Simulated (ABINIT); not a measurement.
# A GW chain in ABINIT: GaS (P6_3/mmc)

Wanted: ground state, empty states, screening and self-energy for GaS (P6_3/mmc).

Method: PBE and many-body steps on it, plane waves, in ABINIT 10.8.3.

**Experimental background.**

- Gap 3.05 eV: direct gap; 77 K; bulk crystal (earlier work) (quoted in “Vapor-liquid-solid growth of highly-mismatched semiconductor nanowires with high-fidelity van der Waals layer stacking”, 2022, arxiv:2211.03366).

- Gap 2.58 eV: indirect gap from Tauc plot; optical absorption, Tauc plot; 300 K; bulk crystal (layered crystal grown by chemical vapour transport with I2) (“Photoelectric Properties of GaS1−xSex (0 ≤ x ≤ 1) Layered Crystals”, 2024, pmc:11054839).

- Gap 2.52 eV: optical gap from photocurrent edge; photoconductivity spectroscopy; bulk crystal (thick flake, 300-350 nm, on Au electrodes) (“Growth and Liquid-Phase Exfoliation of GaSe1−xSx Crystals”, 2022, pmc:9605154).

**1. Set-up**

It takes space group P6_3/mmc (No. 194, hexagonal). Conventional cell: a = 3.585 Å, b = 3.585 Å, c = 15.500 Å, α = 90.00°, β = 90.00°, γ = 120.00°. Nearest to Ga lie 3 S at 2.34 Å and 1 Ga at 2.48 Å. Nearest to S lie 3 Ga at 2.34 Å. Farther neighbours and most contacts between anions are not listed.

The cell and positions come from the Crystallography Open Database and are kept as given unless a step says otherwise.

**2. Ground state**

This step: ABINIT 10.8.3; DFT, PBE, plane waves, norm-conserving pseudopotentials.

The ground-state density comes first.

File run.abi:

```
acell 3*1.0 Angstrom
rprim 
  3.585000000019 -0.000000000004 0.000000000000
  -1.792500000006 3.104701072586 0.000000000000
  0.000000000000 0.000000000000 15.500000000000
ntypat 2
znucl 31 16
natom 8
typat 1 1 1 1 2 2 2 2
xred 
  0.333333333333 0.666666666667 0.170000000000
  0.666666666667 0.333333333333 0.670000000000
  0.333333333333 0.666666666667 0.330000000000
  0.666666666667 0.333333333333 0.830000000000
  0.333333333333 0.666666666667 0.600000000000
  0.666666666667 0.333333333333 0.100000000000
  0.333333333333 0.666666666667 0.900000000000
  0.666666666667 0.333333333333 0.400000000000
pp_dirpath "pseudos"
pseudos "Ga.upf, S.upf"
ecut 45
ngkpt 6 6 1
nshiftk 1
shiftk 0 0 0
kptopt 1
chksymbreak 0
nband 62
occopt 1
tolvrs 1e-08
nstep 60
prtwf 0
optforces 0
optstress 0
indata_prefix "in"
outdata_prefix "out"
tmpdata_prefix "tmp"
```

On the command line:

```bash
OMP_NUM_THREADS=1 mpirun -n 4 abinit run.abi > log
```

Numbers of over 12 decimals in the logs are rounded to 6 here.

Output:

```text
.Version 10.8.3 of ABINIT. v10.8.2 released Aug 2026.

 Symmetries : space group P6_3/m m c (#194); Bravais hP (primitive hexag.)
================================================================================
 Values of the parameters that define the memory need of the present run
     intxc =       0    ionmov =       0      iscf =       7    lmnmax =       6
     lnmax =       6     mgfft =     180  mpssoang =       3    mqgrid =    8846
     natom =       8  nloc_mem =       1    nspden =       1   nspinor =       1
    nsppol =       1      nsym =      24    n1xccc =    2501    ntypat =       2
    occopt =       1   xclevel =       2
-    mband =          62        mffmem =           1         mkmem =           2
       mpw =       16842          nfft =      364500          nkpt =           7
================================================================================
  Rough estimation (10% accuracy) of disk space for files :
================================================================================

--------------------------------------------------------------------------------
------------- Echo of variables that govern the present computation ------------
--------------------------------------------------------------------------------
 -outvars: echo values of preprocessed input variables --------
            acell      1.8897261259E+00  1.8897261259E+00  1.8897261259E+00 Bohr

      chksymbreak           0
             ecut      4.50000000E+01 Hartree
-          fftalg         312

              ixc     -101130
              kpt      0.00000000E+00  0.00000000E+00  0.00000000E+00
                       1.66666667E-01  0.00000000E+00  0.00000000E+00
                       3.33333333E-01  0.00000000E+00  0.00000000E+00
                       5.00000000E-01  0.00000000E+00  0.00000000E+00
                       1.66666667E-01  1.66666667E-01  0.00000000E+00
                       3.33333333E-01  1.66666667E-01  0.00000000E+00
                       3.33333333E-01  3.33333333E-01  0.00000000E+00
         kptrlatt        6    0    0      0    6    0      0    0    1
          kptrlen      2.92907550E+01
P           mkmem           2
            natom           8
            nband          62
            ngfft          45      45     180
             nkpt           7
            nstep          60
             nsym          24
           ntypat           2
              occ      2.000000  2.000000  2.000000  2.000000  2.000000  2.000000
                       2.000000  2.000000  2.000000  2.000000  2.000000  2.000000
                       2.000000  2.000000  2.000000  2.000000  2.000000  2.000000
                       2.000000  2.000000  2.000000  2.000000  2.000000  2.000000
                       2.000000  2.000000  2.000000  2.000000  2.000000  2.000000
                       2.000000  2.000000  2.000000  2.000000  2.000000  2.000000
                       2.000000  2.000000  2.000000  2.000000  2.000000  2.000000
                       2.000000  2.000000  2.000000  2.000000  2.000000  2.000000
                       2.000000  2.000000  2.000000  2.000000  2.000000  2.000000
                       0.000000  0.000000  0.000000  0.000000  0.000000  0.000000
                       0.000000  0.000000
        optforces           0
        optstress           0
            prtwf           0
            rprim      3.5850000000E+00 -4.0000000000E-12  0.0000000000E+00
                      -1.7925000000E+00  3.1047010726E+00  0.0000000000E+00
                       0.0000000000E+00  0.0000000000E+00  1.5500000000E+01
          spgroup         194

           tolvrs      1.00000000E-08

             xred      3.3333333333E-01  6.6666666667E-01  1.7000000000E-01
                       6.6666666667E-01  3.3333333333E-01  6.7000000000E-01
                       3.3333333333E-01  6.6666666667E-01  3.3000000000E-01
[...]
znucl       31.00000   16.00000

================================================================================

 chkinp: Checking input parameters for consistency.

================================================================================
== DATASET  1 ==================================================================
-   mpi_nproc: 4, omp_nthreads: 1 (-1 if OMP is not activated)

--- !DatasetInfo
iteration_state: {dtset: 1, }
dimensions: {natom: 8, nkpt: 7, mband: 62, nsppol: 1, nspinor: 1, nspden: 1, mpw: 16842, }
cutoff_energies: {ecut:  45.0, pawecutdg:  -1.0, }
electrons: {nelect:   1.08000000E+02, charge:   0.00000000E+00, occopt:   1.00000000E+00, tsmear:   1.00000000E-02, }

 Real(R)+Recip(G) space primitive vectors, cartesian coordinates (Bohr,Bohr^-1):
 R(1)=  6.7746682  0.0000000  0.0000000  G(1)=  0.1476087  0.0852219  0.0000000
 R(2)= -3.3873341  5.8670347  0.0000000  G(2)=  0.0000000  0.1704439  0.0000000
 R(3)=  0.0000000  0.0000000 29.2907550  G(3)=  0.0000000  0.0000000  0.0341405
 Unit cell volume ucvol=  1.1642259E+03 bohr^3
 Angles (23,13,12)=  9.00000000E+01  9.00000000E+01  1.20000000E+02 degrees

 getcut: wavevector=  0.0000  0.0000  0.0000  ngfft=  45  45 180
         ecut(hartree)=     45.000   => boxcut(ratio)=   2.03503

--- Pseudopotential description ------------------------------------------------
- Ga Generated using ONCVPSP code by D. R. Hamann
[...]
pspatm: atomic psp has been read  and splines computed

   1.33473027E+04                                ecore*ucvol(ha*bohr**3)
--------------------------------------------------------------------------------

_setup2: Arith. and geom. avg. npw (full set) are   16791.306   16791.299

================================================================================

--- !BeginCycle
iteration_state: {dtset: 1, }
solver: {iscf: 7, nstep: 60, nline: 4, wfoptalg: 0, }
tolerances: {tolvrs: 1.00E-08, }

     iter   Etot(hartree)      deltaE(h)  residm     vres2
 ETOT  1  -1011.2766390256    -1.011E+03 4.587E-01 1.155E+05
 ETOT  2  -1017.5607830996    -6.284E+00 8.861E-02 3.183E+05
 ETOT  3  -1035.1099170841    -1.755E+01 4.555E-02 2.548E+04
 ETOT  4  -1036.3527943831    -1.243E+00 2.317E-02 1.444E+04
 ETOT  5  -1036.8910375961    -5.382E-01 1.686E-02 7.103E+03
 ETOT  6  -1037.2220318131    -3.310E-01 2.040E-03 3.046E+03
 ETOT  7  -1037.3779375116    -1.559E-01 1.933E-03 9.285E+02
 ETOT  8  -1037.4434961761    -6.556E-02 2.388E-03 4.090E+01
 ETOT  9  -1037.4445027991    -1.007E-03 1.812E-03 9.304E+00
 ETOT 10  -1037.4452758492    -7.731E-04 1.191E-03 2.458E-03
 ETOT 11  -1037.4452763728    -5.235E-07 4.644E-04 2.600E-03
 ETOT 12  -1037.4452765240    -1.512E-07 1.556E-04 1.367E-04
 ETOT 13  -1037.4452765359    -1.192E-08 1.422E-04 5.742E-06
 ETOT 14  -1037.4452765362    -3.495E-10 5.434E-05 7.421E-08
 ETOT 15  -1037.4452765361     1.282E-10 6.658E-05 4.648E-09

 At SCF step   15       vres2   =  4.65E-09 < tolvrs=  1.00E-08 =>converged.

--- !ResultsGS
iteration_state: {dtset: 1, }
comment   : Summary of ground state results
lattice_vectors:
- [  6.7746682,  -0.0000000,   0.0000000, ]
- [ -3.3873341,   5.8670347,   0.0000000, ]
- [  0.0000000,   0.0000000,  29.2907550, ]
lattice_lengths: [   6.77467,    6.77467,   29.29075, ]
lattice_angles: [ 90.000,  90.000, 120.000, ] # degrees, (23, 13, 12)
lattice_volume:   1.1642259E+03
convergence: {deltae:  1.282E-10, res2:  4.648E-09, residm:  6.658E-05, diffor:  0.000E+00, }
etotal    :  -1.03744528E+03
entropy   :   0.00000000E+00
fermie    :   1.66427223E-01
cartesian_stress_tensor: null
pressure_GPa: null
xred      :
- [  3.3333E-01,   6.6667E-01,   1.7000E-01, Ga]
- [  6.6667E-01,   3.3333E-01,   6.7000E-01, Ga]
- [  3.3333E-01,   6.6667E-01,   3.3000E-01, Ga]
- [  6.6667E-01,   3.3333E-01,   8.3000E-01, Ga]
- [  3.3333E-01,   6.6667E-01,   6.0000E-01,  S]
- [  6.6667E-01,   3.3333E-01,   1.0000E-01,  S]
- [  3.3333E-01,   6.6667E-01,   9.0000E-01,  S]
- [  6.6667E-01,   3.3333E-01,   4.0000E-01,  S]
cartesian_forces: null
force_length_stats: {min: null, max: null, mean: null, }

 Integrated electronic density in atomic spheres:
 ------------------------------------------------
 Atom  Sphere_radius  Integrated_density
[...]
================================================================================

 ----iterations are completed or convergence reached----

 Mean square residual over all n,k,spin=   54.945E-08; max=  66.575E-06
 reduced coordinates (array xred) for    8 atoms
[...]
0.666666666667      0.333333333333      0.830000000000
       0.333333333333      0.666666666667      0.600000000000
       0.666666666667      0.333333333333      0.100000000000
       0.333333333333      0.666666666667      0.900000000000
       0.666666666667      0.333333333333      0.400000000000
 rms dE/dt=  0.0000E+00; max dE/dt=  0.0000E+00; dE/dt below (all hartree)
    1       0.000000000000      0.000000000000      0.000000000000
    2       0.000000000000      0.000000000000      0.000000000000
    3       0.000000000000      0.000000000000      0.000000000000
    4       0.000000000000      0.000000000000      0.000000000000
    5       0.000000000000      0.000000000000      0.000000000000
    6       0.000000000000      0.000000000000      0.000000000000
    7       0.000000000000      0.000000000000      0.000000000000
    8       0.000000000000      0.000000000000      0.000000000000

 cartesian coordinates (angstrom) at end:
    1      2.33e-12     2.069801     2.635000
    2      1.792500     1.034900    10.385000
    3      2.33e-12     2.069801     5.115000
    4      1.792500     1.034900    12.865000
    5      2.33e-12     2.069801     9.300000
    6      1.792500     1.034900     1.550000
    7      2.33e-12     2.069801    13.950000
    8      1.792500     1.034900     6.200000
 length scales=  1.889726125908  1.889726125908  1.889726125908 bohr
              =  1.000000000000  1.000000000000  1.000000000000 angstroms
 prteigrs : about to open file out_EIG
 Fermi (or HOMO) energy (hartree) =   0.16643   Average Vxc (hartree)=  -0.35153
 Eigenvalues (hartree) for nkpt=   7  k points:
 kpt#   1, nband= 62, wtk=  0.02778, kpt=  0.0000  0.0000  0.0000 (reduced coord)
  -5.11965   -5.11965   -5.11961   -5.11961   -3.30698   -3.30698   -3.30694   -3.30694
  -3.30693   -3.30693   -3.30690   -3.30690   -3.30532   -3.30529   -3.30486   -3.30474
  -0.38441   -0.38438   -0.37999   -0.37999   -0.37998   -0.37998   -0.37816   -0.37816
  -0.37810   -0.37810   -0.37695   -0.37695   -0.37690   -0.37690   -0.37587   -0.37506
  -0.37198   -0.37198   -0.37174   -0.37174   -0.35595   -0.34873   -0.34521   -0.33757
  -0.08877   -0.07195   -0.00441    0.03838    0.10667    0.10667    0.10995    0.10995
   0.11065    0.11065    0.11321    0.11406    0.11406    0.16643    0.22680    0.25258
   0.27087    0.27852    0.33699    0.33699    0.34124    0.34124
 prteigrs : prtvol=0 or 1, do not print more k-points.

--- !EnergyTerms
iteration_state     : {dtset: 1, }
comment             : Components of total free energy in Hartree
kinetic             :  4.96834185133348E+02
hartree             :  5.25217170633208E+02
xc                  : -1.15967852697293E+02
Ewald energy        : -3.98467321363981E+02
psp_core            :  1.14645300816378E+01
local_psp           : -1.32564357549917E+03
non_local_psp       : -2.30882412823861E+02
total_energy        : -1.03744527653611E+03
total_energy_eV     : -2.82303241288927E+04
band_energy         : -1.37050540977696E+02

== END DATASET(S) ==============================================================
================================================================================

 -outvars: echo values of variables after computation  --------
           etotal     -1.0374452765E+03
            nband          62
             nkpt           7
          spgroup         194
 [... the other variables as echoed above ...]

 Calculation completed.
```

Elapsed: 2.2 min, on 4 MPI ranks of AMD EPYC 9R14 (Zen 4), shared host; peak memory 0.83 GiB; 8.8 min of CPU time.

Numbers from this step:

* total energy: -28230.3241 eV
* gap: 1.581 eV
* k of the valence top: 0, 0, 0
* k of the conduction bottom: 0.5, 0, 0
* least direct gap: 1.643 eV

The gap is indirect, with the least direct gap 0.06 eV higher.

[end of part 1 of 3]

[Paths, hosts, dates, memory and timing lines, banners, echoed tables and standing remarks are left out of the program output.]

[Logs are printed without paths, hosts, clocks, repeated set-up lines and the standing remarks that a program may print on its own settings, such as how far it seeks lower states.]

[Runs of the session that timed out or met a known fault of the program may be left out.]

[Hosts, paths, dates, database ids (printed as entryN), source tags and the programs' standing remarks are cut or masked in the printed files.]

[G0W0 gaps are taken among the corrected bands and points alone; a level outside them can change the order at an edge.]

[Where the unnamed code stands beside ABINIT at settings called matched, ABINIT's density can come from a denser mesh and the files from another edition; pairs whose starting gaps differed by over 0.03 eV were left out, so agreement reads better than it is.]
